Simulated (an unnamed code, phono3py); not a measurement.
# SnTe (Fm-3m): solver, mesh and scattering choices in phono3py, part 2 of 2

Wanted: the sensitivity of κ of SnTe to the choices of the transport step.

The unnamed code and phono3py 4.10.0; DFT LDA, scalar-relativistic, plane waves, PAW; PAW set soft_1 (the session's first sound run).

So far, κ at 300 K (W/m/K): step 3 (relaxation-time solution) 5.39; step 16 (solver LBTE) 6.89; step 17 (solver RTA with coherences (SMM19)) 5.48; step 18 (delta function Gaussian, sigma 0.1 THz) 5.25; step 19 (delta function Gaussian, sigma 0.2 THz) 5.12.

The database entry behind the starting cell differs from later determinations by our own check (about 0.3 % short), so it need not match the best structure at ambient conditions.

## Step 20: Two-phonon phase space, third order supercell 3×3×3, supercell 6×6×6

The two-phonon density of states counts the channels open to a mode, without matrix elements.

phono3py.yaml reads:

```yaml
phono3py:
  version: "4.10.0"
  frequency_unit_conversion_factor: 15.633302
  symmetry_tolerance: 1.00000e-05

physical_unit:
  atomic_mass: "AMU"
  length: "angstrom"

space_group:
  type: "Fm-3m"
  number: 225
  Hall_symbol: "-F 4 2 3"

primitive_matrix:
- [  1.000000000000000,  0.000000000000000,  0.000000000000000 ]
- [  0.000000000000000,  1.000000000000000,  0.000000000000000 ]
- [  0.000000000000000,  0.000000000000000,  1.000000000000000 ]

supercell_matrix:
- [   3,   0,   0 ]
- [   0,   3,   0 ]
- [   0,   0,   3 ]

# [primitive_cell block left out]
unit_cell:
  lattice:
  - [     0.000000000000000,     3.117845354600000,     3.117845354600000 ] # a
  - [     3.117845354600000,     0.000000000000000,     3.117845354600000 ] # b
  - [     3.117845354600000,     3.117845354600000,     0.000000000000000 ] # c
  points:
  - symbol: Sn # 1
    coordinates: [  0.000000000000000,  0.000000000000000,  0.000000000000000 ]
    mass: 118.710000
    reduced_to: 1
  - symbol: Te # 2
    coordinates: [  0.500000000000000,  0.500000000000000,  0.500000000000000 ]
    mass: 127.600000
    reduced_to: 2

# [supercell block left out]
phonon_supercell_matrix:
- [   6,   0,   0 ]
- [   0,   6,   0 ]
- [   0,   0,   6 ]

# [phonon_primitive_cell block left out]
# [phonon_supercell block left out]
```

Launch:

```console
$ phono3py phono3py.yaml --mesh 19 19 19 --jdos --gp 0 --num-freq-points 80
```

Run time: 6 s. Hardware: 8 threads of AMD EPYC 7R43, shared host; peak memory 0.13 GiB; 6.5 s of CPU time.

The joint density of states at Gamma by frequency; read off at these points:

| frequency (THz) | absorption class (1/THz) | decay class (1/THz) |
| --- | --- | --- |
| 0.00 | 0 | 0 |
| 0.22 | 16.6 | 0.00186 |
| 0.44 | 19.7 | 0.00745 |
| 0.55 | 23.4 | 0.0123 |
| 0.66 | 17.2 | 0.0316 |
| 0.99 | 15.8 | 0.0932 |
| 1.20 | 18.9 | 0.152 |
| 1.42 | 12.2 | 0.236 |
| 1.64 | 9.13 | 0.345 |
| 1.86 | 7.30 | 0.486 |
| 2.08 | 2.50 | 0.756 |
| 2.30 | 1.52 | 1.26 |
| 2.52 | 0.872 | 1.89 |
| 2.85 | 0.730 | 3.37 |
| 3.06 | 0.520 | 3.41 |
| 3.28 | 0 | 3.97 |
| 3.50 | 0 | 5.40 |
| 3.72 | 0 | 6.54 |
| 3.94 | 0 | 9.27 |
| 4.16 | 0 | 9.82 |
| 4.49 | 0 | 11.1 |
| 4.71 | 0 | 11.3 |
| 4.93 | 0 | 10.8 |
| 5.14 | 0 | 12.1 |
| 5.36 | 0 | 12.1 |
| 5.58 | 0 | 10.6 |
| 5.80 | 0 | 10.0 |
| 6.13 | 0 | 9.43 |
| 6.35 | 0 | 6.33 |
| 6.57 | 0 | 4.66 |
| 6.79 | 0 | 3.49 |
| 7.00 | 0 | 2.88 |
| 7.22 | 0 | 0.807 |
| 7.44 | 0 | 0.491 |
| 7.66 | 0 | 0.472 |
| 7.99 | 0 | 0.157 |
| 8.21 | 0 | 0.0842 |
| 8.43 | 0 | 0.0422 |
| 8.65 | 0 | 0 |

The most distinct maxima of the joint density of states at Gamma (absorption class) lie at 0.55 and 1.20 THz, the highest at 0.55 THz.

## Step 21: A changed mass, third order supercell 3×3×3, supercell 6×6×6

Changing one mass at fixed force constants separates the effect of mass from that of bonding.

phono3py.yaml is that of step 20.

Launch:

```console
$ phono3py phono3py.yaml --mesh 17 17 17 --br --mass 118.710 102.080 --ts 100 300 600
```

Wall time 20 s (8 threads); peak memory 0.13 GiB.

This step gave:

```yaml
kappa_at_300_k: 4.892 W/m/K
kappa_xx_yy_zz_at_300_k: 4.892, 4.892, 4.892 W/m/K
```

W/m/K. Kappa, by row:

| T (K) | xx | yy | zz | yz | xz | xy |
| --- | --- | --- | --- | --- | --- | --- |
| 100 | 14.38 | 14.38 | 14.38 | 0 | 0 | 0 |
| 300 | 4.892 | 4.892 | 4.892 | 0 | 0 | 0 |
| 600 | 2.452 | 2.452 | 2.452 | 0 | 0 | 0 |

Without isotope scattering in either run, κ at 300 K goes from 5.56 to 4.89 W/(m K).

## Step 22: Mass disorder, third order supercell 3×3×3, supercell 6×6×6

A typed mass variance takes the place of the natural one on the sites of one element, as a model of more or less disorder.

phono3py.yaml is that of step 21.

Launch:

```console
$ phono3py phono3py.yaml --mesh 17 17 17 --br --isotope --mv 0.003 0.0002839 --ts 50 100 150 200 300 400 500 600 800
```

Run time: 23 s. Hardware: 8 threads; peak memory 0.13 GiB; 2.2 min of CPU time.

This step gave:

| Item | Value |
| --- | --- |
| κ at 300 K | 4.883 W/m/K |
| κ xx, yy, zz at 300 K | 4.883, 4.883, 4.883 W/m/K |

W/m/K. Kappa, by row:

| T (K) | xx | yy | zz | yz | xz | xy |
| --- | --- | --- | --- | --- | --- | --- |
| 50 | 18.28 | 18.28 | 18.28 | 0 | 0 | 0 |
| 100 | 11.79 | 11.79 | 11.79 | 0 | 0 | 0 |
| 150 | 8.715 | 8.715 | 8.715 | 0 | 0 | 0 |
| 200 | 6.908 | 6.908 | 6.908 | 0 | 0 | 0 |
| 300 | 4.883 | 4.883 | 4.883 | 0 | 0 | 0 |
| 400 | 3.776 | 3.776 | 3.776 | 0 | 0 | 0 |
| 500 | 3.079 | 3.079 | 3.079 | 0 | 0 | 0 |
| 600 | 2.6 | 2.6 | 2.6 | 0 | 0 | 0 |
| 800 | 1.982 | 1.982 | 1.982 | 0 | 0 | 0 |

κ at 300 K goes from 5.39 in the base run to 4.88 W/(m K).

## Step 23: A faulty attempt, third order supercell 3×3×3, supercell 6×6×6

This input was changed on purpose, to see how the program answers.

phono3py.yaml is that of step 22.

Launch:

```console
$ phono3py phono3py.yaml --mesh 7 7 7 --br --isotope --mv 1e-4 1e-4 1e-4 --ts 300
```

It took 5.6 s on 8 threads; peak memory 0.13 GiB.

The run ended with an error.

The program's message: “ValueError: mass_variances must have shape (num_band / 3,)”

The fault put into the input: one mass variance too many.

## Step 24: Outcome

```
κ at 300 K, RTA, natural isotopes, mesh 17×17×17 : 5.39 W/m/K
κ at 300 K, RTA, pure, mesh 17×17×17             : 5.56 W/m/K
κ at 300 K, LBTE, mesh 17×17×17                  : 6.89 W/m/K
κ at 300 K, with coherences, mesh 17×17×17       : 5.48 W/m/K
```

**Reading.** On these constants κ of SnTe at 300 K is 5.39 W/(m K) in the base run, by relaxation time; smearing and coherences move that between 5.12 and 5.48. The full solution gives 6.89 W/(m K) (phono3py, mesh 17×17×17). On the same constants and mesh the unnamed code's figure, which includes its coherence part, and phono3py's, which doesn't, differ by up to 6.3 %; with phono3py's own coherence part added, which is defined differently, the largest difference is 0.27 %. The last step of the mesh series (19 to 25) moves κ at 300 K by +0.8 %, while the coarsest mesh gives 88 % of the densest value. Normal processes make 58 % of the three-phonon scattering at 300 K, weighting modes by their heat capacity. A boundary length of 0.3 µm leaves 96 % of κ at 300 K. A boundary length of 100 µm leaves 100 % of κ at 300 K. Scaling the mass of Te by 0.8 at fixed force constants, a model exercise, multiplies the isotope-free κ by 0.880. A mass variance of 0.003 on the Sn sites leaves 91 % of the base value. The PAW files were made for PBE and are used here under another functional, for which the program regenerates the frozen cores.

[Logs are printed without paths, hosts, clocks, repeated set-up lines and the standing remarks that a program may print on its own settings, such as how far it seeks lower states.]

[Hosts, paths, dates, database ids (printed as entryN), source tags and the programs' standing remarks are cut or masked in the printed files.]

[A step with changed settings may run another functional than the one named; its input shows which.]

[Pressures of single members of a volume series are the stress at the run's cutoff; with an incomplete basis they can lie off −dE/dV of the same runs, and they are not shown converged.]
